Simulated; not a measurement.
# CdAg (Pm-3m): from the cell to its phonons

Task: relax CdAg (Pm-3m), then find its harmonic phonons.

Calculated with an electronic-structure code; DFT PBEsol, scalar-relativistic, plane waves, PAW; PAW set soft_1.

Report form: the programs' logs are mostly left out.

## 1. Starting point

Symmetry: Pm-3m, No. 221, cubic system. Conventional cell: a = 3.330 Å, b = 3.330 Å, c = 3.330 Å, α = 90.00°, β = 90.00°, γ = 90.00°. Cd has 8 Ag at 2.88 Å nearest. Nearest to Ag lie 8 Cd at 2.88 Å. Farther neighbours are not listed.

Coordinates:

```cif
data_structure
_symmetry_space_group_name_H-M 'Pm-3m'
_symmetry_Int_Tables_number 221
_cell_length_a 3.3300
_cell_length_b 3.3300
_cell_length_c 3.3300
_cell_angle_alpha 90.000
_cell_angle_beta 90.000
_cell_angle_gamma 90.000
_cell_volume 36.93
loop_
_atom_site_label
_atom_site_type_symbol
_atom_site_symmetry_multiplicity
_atom_site_Wyckoff_symbol
_atom_site_fract_x
_atom_site_fract_y
_atom_site_fract_z
_atom_site_occupancy
Cd1 Cd 1 b 0.50000 0.50000 0.50000 1
Ag1 Ag 1 a 0.00000 0.00000 0.00000 1
```

## 2. Relaxation

Harmonic phonons are second derivatives at a point where the forces vanish, and they are wanted at zero stress, so atoms and cell are relaxed first.

File input.yaml:

```yaml
crystal:
  lattice:
    - [3.33, 0.0, 0.0]
    - [0.0, 3.33, 0.0]
    - [0.0, 0.0, 3.33]
  atoms:
    - { symbol: Cd, position: [0.5, 0.5, 0.5] }
    - { symbol: Ag, position: [0.0, 0.0, 0.0] }
kpoints:
  mp_grid: { grid: [12, 12, 12] }
hamiltonian:
  xc: pbesol
  pseudopotentials: { kind: paw, paw: { folder: soft_1 }, xc_functional: pbe }
scf:
  occupations: { method: gaussian, width: 0.1 }
output:
  forces: true
  stress: true
  eigenvalues: true
relax:
  adjacent_minimum: "off"
  f_tol: 0.005
  max_steps: 80
  cell: { stress_tol: 0.05 }
```

Run with:

```bash
$ dft run input.yaml --threads 4 --pin off --max-ram 10240MiB --backend cpu --events-out ev --progress --plain --runs-dir out
```

The job ended after 3.6 s (4 threads of Intel Xeon Platinum 8488C (Sapphire Rapids), shared host; peak memory 0.46 GiB; 13 s of CPU time).

The steps of the relaxation:

| step | energy less that of the first step (eV) | largest force component (eV/Å) | pressure (GPa) | volume (Å³) |
| --- | --- | --- | --- | --- |
| 1 | 0.0000 | 0.0000 | -1.66 | 36.93 |
| 2 | -0.0004 | 0.0000 | 1.81 | 35.62 |
| 3 | -0.0037 | 0.0000 | -0.07 | 36.29 |
| 4 | -0.0037 | 0.0000 | 0.00 | 36.26 |
| 5* | -0.0035 | 0.0000 | 0.01 | 36.26 |

Relaxation steps marked * repeat the geometry before them on a plane-wave basis chosen anew for their cell, so energy and pressure can jump there. Relaxation step 2 was tried and not accepted.

The run keeps the 48 symmetry operations that it works with, so distortions that break them were not tested.

| conventional cell, symmetrised | before | after | change |
| --- | --- | --- | --- |
| a (Å) | 3.330 | 3.310 | -0.6 % |
| b (Å) | 3.330 | 3.310 | -0.6 % |
| c (Å) | 3.330 | 3.310 | -0.6 % |
| volume (Å³/atom) | 18.46 | 18.13 | -1.8 % |

The relaxed structure:

```cif
data_structure
_symmetry_space_group_name_H-M 'P 1'
_symmetry_Int_Tables_number 1
_cell_length_a 3.3098
_cell_length_b 3.3098
_cell_length_c 3.3098
_cell_angle_alpha 90.000
_cell_angle_beta 90.000
_cell_angle_gamma 90.000
_cell_volume 36.26
loop_
_atom_site_label
_atom_site_type_symbol
_atom_site_fract_x
_atom_site_fract_y
_atom_site_fract_z
_atom_site_occupancy
Cd1 Cd 0.50000 0.50000 0.50000 1
Ag2 Ag 0.00000 0.00000 0.00000 1
```

This step gave:

```
pressure          : 0.008255 GPa
volume per atom   : 18.13 Å³
gap on the k-mesh : 0 eV
```

In this step the volume went from 18.46 to 18.13 Å³/atom.

## 3. Relaxing to small forces for the phonons

Phonons need a cell at rest on their own settings, so the relaxation is repeated with tight tolerances on forces and stress, using the mesh and the filling of the phonon run that follows.

input.yaml, the sections that differ from step 2:

```yaml
crystal:
  lattice:
    - [3.3098252932, 0.0, 0.0]
    - [0.0, 3.3098252932, 0.0]
    - [0.0, 0.0, 3.3098252932]
  atoms:
    - { symbol: Cd, position: [0.5, 0.5, 0.5] }
    - { symbol: Ag, position: [0.0, 0.0, 0.0] }
scf:
  occupations: { method: methfessel_paxton, width: 0.2 }
relax:
  adjacent_minimum: "off"
  f_tol: 0.001
  max_steps: 60
  cell: { stress_tol: 0.01 }
# kpoints, hamiltonian, output: as in step 2
```

Wall time 2.8 s (4 threads); peak memory 0.46 GiB; 9.7 s of CPU time.

Little changed from the start: no atom moved by 0.005 Å and no cell edge by 0.1 %.

This step gave:

```
pressure : -8.57e-5 GPa
```

The forces vanish by symmetry and the pressure is 0.000 GPa, within the tolerances set. The cell now holds 18.13 Å³/atom.

## 4. Zone-centre response

The zone centre comes first: it holds the modes that light can see, as far as symmetry allows. No field response is asked, since the mesh shows no gap.

input.yaml, the sections that differ from step 3:

```yaml
crystal:
  lattice:
    - [3.3099760441, 0.0, 0.0]
    - [0.0, 3.3099760441, 0.0]
    - [0.0, 0.0, 3.3099760441]
  atoms:
    - { symbol: Cd, position: [0.5, 0.5, 0.5] }
    - { symbol: Ag, position: [0.0, 0.0, 0.0] }
output:
  eigenvalues: true
phonons:
  method: dfpt
# kpoints, hamiltonian, scf: as in step 3
# relax: removed
```

The job ended after 7.8 s (4 threads; peak memory 0.79 GiB; 28 s of CPU time).

Numbers from this step:

```yaml
sum_rule_residual_before_enforcement: 1.01e-4 eV/Å²
point_group: m-3m
highest_optical_mode_at_the_zone_centre_no_lo_to_term: 135.7 cm⁻¹
lowest_optical_zone_centre_mode: 135.7 cm⁻¹
```

Patterns of degenerate modes are one choice out of their space. Modes at Γ, with each element's share of the kinetic energy:

| mode | frequency (cm⁻¹) | symmetry | Cd % | Ag % |
| --- | --- | --- | --- | --- |
| 1 | 0.0 | acoustic | 51 | 49 |
| 2 | 0.0 | acoustic | 51 | 49 |
| 3 | 0.0 | acoustic | 51 | 49 |
| 4 | 135.7 | T1u | 49 | 51 |
| 5 | 135.7 | T1u | 49 | 51 |
| 6 | 135.7 | T1u | 49 | 51 |

Displacements in mode 5 (135.7 cm⁻¹), the largest set to 1:
```
Cd1  0.00 -0.13 -0.96
Ag2  0.00  0.14  1.00
```

Before it was imposed, the acoustic sum rule was missed by 1.0e-4 eV/Å². Small misses are needed for a sound result but don't prove that mesh and cutoff are converged. The lowest optical mode is real, 136 cm⁻¹.

## 5. Phonons on a q mesh

Stability and thermal properties need the whole zone. Linear response on a 4×4×4 q mesh gives force constants as far as a supercell of that size would.

Edit input.yaml of step 4 so:

```diff
@@ -19 +19,8 @@
   method: dfpt
+  qmesh: [4, 4, 4]
+  temperatures: { t_max: 1000, t_step: 50 }
+  qpath:
+    path:
+      - [[0.0, 0.0, 0.0], [0.0, 0.5, 0.0], [0.5, 0.5, 0.0], [0.0, 0.0, 0.0], [0.5, 0.5, 0.5], [0.0, 0.5, 0.0]]
+      - [[0.5, 0.5, 0.5], [0.5, 0.5, 0.0]]
+    npoints: 10
```

It took 3.6 min on 4 threads; peak memory 2.2 GiB.

Numbers from this step:

| Property | Result |
| --- | --- |
| sum-rule residual before enforcement | 9.76e-5 eV/Å² |
| lowest frequency on the path | -16.99 cm⁻¹ |
| highest frequency on the path or at a solved wavevector | 160.4 cm⁻¹ |
| lowest mode on the q mesh (acoustic modes at Γ apart) | -16.99 cm⁻¹ |

Frequencies (cm⁻¹) solved at each irreducible wavevector; negative means imaginary. Frequencies by wavevector, by row:

| q in reciprocal lattice units | star | mode 1 | mode 2 | mode 3 | mode 4 | mode 5 | mode 6 |
| --- | --- | --- | --- | --- | --- | --- | --- |
| 0 0 0 | 1 | 0 | 0 | 0 | 135.7 | 135.7 | 135.7 |
| 0 0 0.25 | 6 | 54.6 | 54.6 | 72.1 | 126 | 126 | 136.7 |
| 0 0 -0.5 | 3 | 94.4 | 94.4 | 96.2 | 96.2 | 106.1 | 123.3 |
| 0 0.25 0.25 | 12 | -6.4 | 73.5 | 94.9 | 116.3 | 116.9 | 149 |
| 0 0.25 -0.5 | 12 | 49.2 | 52.3 | 98.1 | 98.6 | 143.8 | 148.9 |
| 0 -0.5 -0.5 | 3 | -17 | -17 | 100.4 | 104.1 | 160.4 | 160.4 |
| 0.25 0.25 0.25 | 8 | 49.2 | 49.2 | 77.9 | 131.6 | 135.6 | 135.6 |
| 0.25 0.25 -0.5 | 12 | 46.5 | 53.9 | 92.9 | 104.9 | 142.6 | 147.8 |
| 0.25 -0.5 -0.5 | 6 | 46.8 | 46.8 | 93.7 | 102.5 | 144.6 | 144.6 |
| -0.5 -0.5 -0.5 | 1 | 98.6 | 98.6 | 98.6 | 115.8 | 115.8 | 115.8 |

Interpolated from a 4×4×4 q mesh. Phonon branches along the path, in cm⁻¹:

| point | branch 1 | branch 2 | branch 3 | branch 4 | branch 5 | branch 6 |
| --- | --- | --- | --- | --- | --- | --- |
| Γ | 0 | 0 | 0 | 136 | 136 | 136 |
| halfway | 55 | 55 | 72 | 126 | 126 | 137 |
| X | 94 | 94 | 96 | 96 | 106 | 123 |
| halfway | 49 | 52 | 98 | 99 | 144 | 149 |
| M | -17 | -17 | 100 | 104 | 160 | 160 |
| halfway | -6 | 74 | 95 | 116 | 117 | 149 |
| Γ | 0 | 0 | 0 | 136 | 136 | 136 |
| halfway | 49 | 49 | 78 | 132 | 136 | 136 |
| R | 99 | 99 | 99 | 116 | 116 | 116 |
| halfway | 46 | 54 | 93 | 105 | 143 | 148 |
| X | 94 | 94 | 96 | 96 | 106 | 123 |
| jump to R | 99 | 99 | 99 | 116 | 116 | 116 |
| halfway | 47 | 47 | 94 | 102 | 145 | 145 |
| M | -17 | -17 | 100 | 104 | 160 | 160 |

Tetrahedra on a 20×20×20 mesh, mean over bins of 2 cm-1. Interpolated from a 4×4×4 q mesh. Table of phonon density of states by wavenumber; read off at these points:

| wavenumber (cm⁻¹) | phonon density of states (1/cm⁻¹/cell) |
| --- | --- |
| -17.0 | 7.0e-5 |
| -11.0 | 0.00358 |
| -5.0 | 0.0028 |
| 1.0 | 0.00343 |
| 7.0 | 0.00438 |
| 13.0 | 0.00705 |
| 19.0 | 0.0149 |
| 25.0 | 0.0207 |
| 33.0 | 0.0286 |
| 39.0 | 0.0316 |
| 45.0 | 0.0353 |
| 51.0 | 0.0324 |
| 57.0 | 0.0396 |
| 63.0 | 0.0348 |
| 69.0 | 0.0331 |
| 75.0 | 0.0332 |
| 81.0 | 0.0318 |
| 87.0 | 0.0445 |
| 93.0 | 0.0653 |
| 99.0 | 0.0519 |
| 103.0 | 0.0580 |
| 105.0 | 0.0451 |
| 111.0 | 0.0604 |
| 119.0 | 0.0367 |
| 125.0 | 0.0372 |
| 131.0 | 0.0396 |
| 137.0 | 0.0470 |
| 143.0 | 0.0983 |
| 149.0 | 0.0682 |
| 155.0 | 0.0315 |
| 161.0 | 2.7e-4 |

The partial phonon density of states has structure finer than the step of the table below, so its rows give means over 5 cm⁻¹, whole bins alone (the curve runs from -26.8 to 175 cm⁻¹). Peaks (cm⁻¹: height): Ag 58.2: 0.0249, 70.9: 0.0218, 92.5: 0.0446, 143.3: 0.0399; Cd 58.2: 0.0189, 109.0: 0.0365, 144.5: 0.0513.

Phonopy on the run's constants, 17x17x17 mesh, Gaussian sigma 2.0 cm-1. Interpolated from a 4×4×4 q mesh. The partial phonon density of states by wavenumber; means over each step; values in 1/cm⁻¹/cell:

| wavenumber (cm⁻¹) | Ag | Cd |
| --- | --- | --- |
| -20 | 2.3e-4 | 1.9e-4 |
| -15 | 0.00167 | 0.00136 |
| -10 | 0.00245 | 0.00200 |
| -5 | 0.00205 | 0.00168 |
| 0 | 5.9e-4 | 4.9e-4 |
| 5 | 0.00150 | 0.00126 |
| 10 | 0.00257 | 0.00221 |
| 15 | 0.00516 | 0.00445 |
| 20 | 0.0100 | 0.00869 |
| 25 | 0.00968 | 0.00838 |
| 30 | 0.0142 | 0.0122 |
| 35 | 0.0157 | 0.0133 |
| 40 | 0.0172 | 0.0145 |
| 45 | 0.0186 | 0.0153 |
| 50 | 0.0182 | 0.0149 |
| 55 | 0.0203 | 0.0161 |
| 60 | 0.0218 | 0.0170 |
| 65 | 0.0170 | 0.0136 |
| 70 | 0.0206 | 0.0153 |
| 75 | 0.0176 | 0.0134 |
| 80 | 0.0215 | 0.0143 |
| 85 | 0.0243 | 0.0151 |
| 90 | 0.0353 | 0.0155 |
| 95 | 0.0362 | 0.0156 |
| 100 | 0.0292 | 0.0272 |
| 105 | 0.0185 | 0.0304 |
| 110 | 0.0160 | 0.0351 |
| 115 | 0.0167 | 0.0280 |
| 120 | 0.0160 | 0.0223 |
| 125 | 0.0161 | 0.0211 |
| 130 | 0.0172 | 0.0226 |
| 135 | 0.0199 | 0.0261 |
| 140 | 0.0329 | 0.0422 |
| 145 | 0.0379 | 0.0493 |
| 150 | 0.0265 | 0.0349 |
| 155 | 0.0142 | 0.0183 |
| 160 | 0.00432 | 0.00546 |
| 165 | 1.6e-4 | 2.0e-4 |
| 170 | 0 | 0 |

Second derivatives of the energy by pair, one row for each kind of neighbour of each atom listed. Each entry sums the pair over the periodic images of the supercell that the q mesh stands for, and in a polar crystal it holds the long-range dipole part too. Force constants by pair, by row:

| atom | neighbour | distance (Å) | third of the trace (eV/Å²) | along the pair's line (eV/Å²) |
| --- | --- | --- | --- | --- |
| Cd1 | itself | 0 | 4.861 | – |
| Cd1 | Ag | 2.867 | -0.4632 | -1.777 |
| Cd1 | Cd | 3.31 | -0.1109 | -0.4871 |
| Cd1 | Cd | 4.681 | -0.0282 | -0.0857 |
| Cd1 | Ag | 5.489 | 8.00e-4 | 0.0092 |
| Cd1 | Cd | 5.733 | 0.0015 | 5.00e-4 |
| Cd1 | Cd | 6.62 | 0.0071 | 0.0289 |
| Cd1 | Ag | 7.214 | -0.0051 | -0.0067 |
| Cd1 | Cd | 7.401 | -0.0089 | -0.0179 |
| Ag2 | itself | 0 | 3.985 | – |
| Ag2 | Cd | 2.867 | -0.4632 | -1.777 |
| Ag2 | Ag | 3.31 | 0.0012 | -0.1201 |
| Ag2 | Ag | 4.681 | -0.0249 | -0.0826 |
| Ag2 | Cd | 5.489 | 8.00e-4 | 0.0092 |
| Ag2 | Ag | 5.733 | 0.025 | 0.0793 |
| Ag2 | Ag | 6.62 | 0.0132 | 0.054 |
| Ag2 | Cd | 7.214 | -0.0051 | -0.0067 |
| Ag2 | Ag | 7.401 | -0.0136 | -0.024 |

Symmetry leaves 10 wavevectors to solve. The lowest mode among them, the acoustic zeros apart, lies at q = (0, -0.5, -0.5) and is imaginary, 17.0i cm⁻¹, so the energy falls along it.

## 6. Another isotope, element Ag, natural mass 107.868 amu

An isotope changes the mass and not the force constants, so no new electronic calculation is needed; the shifts show which modes move this element.

The same force constants with the mass of Ag changed from 107.868 to 108.905 u (phonopy, no LO-TO term). Both lists are sorted by frequency; levels can cross, so a row need not hold one and the same mode. Modes under 3 cm⁻¹ are left out. Isotope shifts, by row:

| q | rank | natural mass (cm⁻¹) | changed mass (cm⁻¹) |
| --- | --- | --- | --- |
| 0 0 0 | 4 | 135.7 | 135.4 |
| 0 0 0 | 5 | 135.7 | 135.4 |
| 0 0 0 | 6 | 135.7 | 135.4 |
| 0 0 0.25 | 1 | 54.58 | 54.45 |
| 0 0 0.25 | 2 | 54.58 | 54.45 |
| 0 0 0.25 | 3 | 72.07 | 71.87 |
| 0 0 0.25 | 4 | 126 | 125.8 |
| 0 0 0.25 | 5 | 126 | 125.8 |
| 0 0 0.25 | 6 | 136.7 | 136.4 |
| 0 0 -0.5 | 1 | 94.36 | 93.91 |
| 0 0 -0.5 | 2 | 94.36 | 93.91 |
| 0 0 -0.5 | 3 | 96.2 | 96.2 |
| 0 0 -0.5 | 4 | 96.2 | 96.2 |
| 0 0 -0.5 | 5 | 106.1 | 105.6 |
| 0 0 -0.5 | 6 | 123.3 | 123.3 |
| 0 0.25 0.25 | 1 | -6.37 | -6.36 |
| 0 0.25 0.25 | 2 | 73.45 | 73.28 |
| 0 0.25 0.25 | 3 | 94.94 | 94.6 |
| 0 0.25 0.25 | 4 | 116.3 | 116.2 |
| 0 0.25 0.25 | 5 | 116.9 | 116.7 |
| 0 0.25 0.25 | 6 | 149 | 148.6 |

A mode of this element alone would shift by -0.48 %. The highest zone-centre frequency without the field goes from 135.7 to 135.4 cm⁻¹ (-0.2 %). The product of the frequency ratios over all optical modes at Γ is 0.993; the product rule, (m/m′)^(3k/2) (M′/M)^(3/2) with k = 1 such atoms and M the mass of the cell, gives 0.993.

## 7. Isotope substitution, element Cd, natural mass 112.414 amu

The same for Cd, from 112.41 to 115.90 u.

The same force constants with the mass of Cd changed from 112.414 to 115.905 u (phonopy, no LO-TO term). Both lists are sorted by frequency; levels can cross, so a row need not hold one and the same mode. Modes under 3 cm⁻¹ are left out. Isotope shifts, by row:

| q | rank | natural mass (cm⁻¹) | changed mass (cm⁻¹) |
| --- | --- | --- | --- |
| 0 0 0 | 4 | 135.7 | 134.7 |
| 0 0 0 | 5 | 135.7 | 134.7 |
| 0 0 0 | 6 | 135.7 | 134.7 |
| 0 0 0.25 | 1 | 54.58 | 54.16 |
| 0 0 0.25 | 2 | 54.58 | 54.16 |
| 0 0 0.25 | 3 | 72.07 | 71.6 |
| 0 0 0.25 | 4 | 126 | 125.1 |
| 0 0 0.25 | 5 | 126 | 125.1 |
| 0 0 0.25 | 6 | 136.7 | 135.5 |
| 0 0 -0.5 | 1 | 94.36 | 94.36 |
| 0 0 -0.5 | 2 | 94.36 | 94.36 |
| 0 0 -0.5 | 3 | 96.2 | 94.74 |
| 0 0 -0.5 | 4 | 96.2 | 94.74 |
| 0 0 -0.5 | 5 | 106.1 | 106.1 |
| 0 0 -0.5 | 6 | 123.3 | 121.5 |
| 0 0.25 0.25 | 1 | -6.37 | -6.33 |
| 0 0.25 0.25 | 2 | 73.45 | 72.87 |
| 0 0.25 0.25 | 3 | 94.94 | 94.57 |
| 0 0.25 0.25 | 4 | 116.3 | 115 |
| 0 0.25 0.25 | 5 | 116.9 | 116.1 |
| 0 0.25 0.25 | 6 | 149 | 147.8 |

A mode of this element alone would shift by -1.52 %. The highest zone-centre frequency without the field goes from 135.7 to 134.7 cm⁻¹ (-0.7 %). The product of the frequency ratios over all optical modes at Γ is 0.978; the product rule, (m/m′)^(3k/2) (M′/M)^(3/2) with k = 1 such atoms and M the mass of the cell, gives 0.978.

## 8. What came out

```json
{
  "space group after relaxation (within 0.01 Å)": "Pm-3m",
  "volume per atom": "18.1 Å³",
  "electronic character": "no gap on this mesh",
  "highest optical mode at the zone centre (no LO-TO term)": "136 cm⁻¹",
  "lowest optical zone-centre mode": "136 cm⁻¹",
  "lowest mode on the q mesh (acoustic modes at Γ apart)": "-17.0 cm⁻¹",
  "highest frequency on the path or at a solved wavevector": "160 cm⁻¹",
  "imaginary modes on the 4×4×4 q mesh": "yes"
}
```

What this shows: Modes are clearly imaginary (beyond 10i cm⁻¹) at 1 of the 10 irreducible wavevectors, most at q = (0, -0.5, -0.5) (17.0i cm⁻¹), so this structure is not a minimum of the energy. The optical modes at Γ form one degenerate level at 136 cm⁻¹. With no gap, or one that is small against the smearing, the frequencies hang on the k mesh and the smearing, most of all near Kohn anomalies. The phonon runs are without spin polarisation, although the cell has an odd electron count. The PAW files were made for PBE and serve the other functionals too. A phonon run warned that its eigensolver left some bands unconverged in a pass. These are harmonic frequencies at zero temperature: anharmonic shifts, linewidths and thermal expansion are left out.

[Logs are printed without paths, hosts, clocks, repeated set-up lines and the standing remarks that a program may print on its own settings, such as how far it seeks lower states.]

[Hosts, paths, dates, database ids (printed as entryN), source tags and the programs' standing remarks are cut or masked in the printed files.]
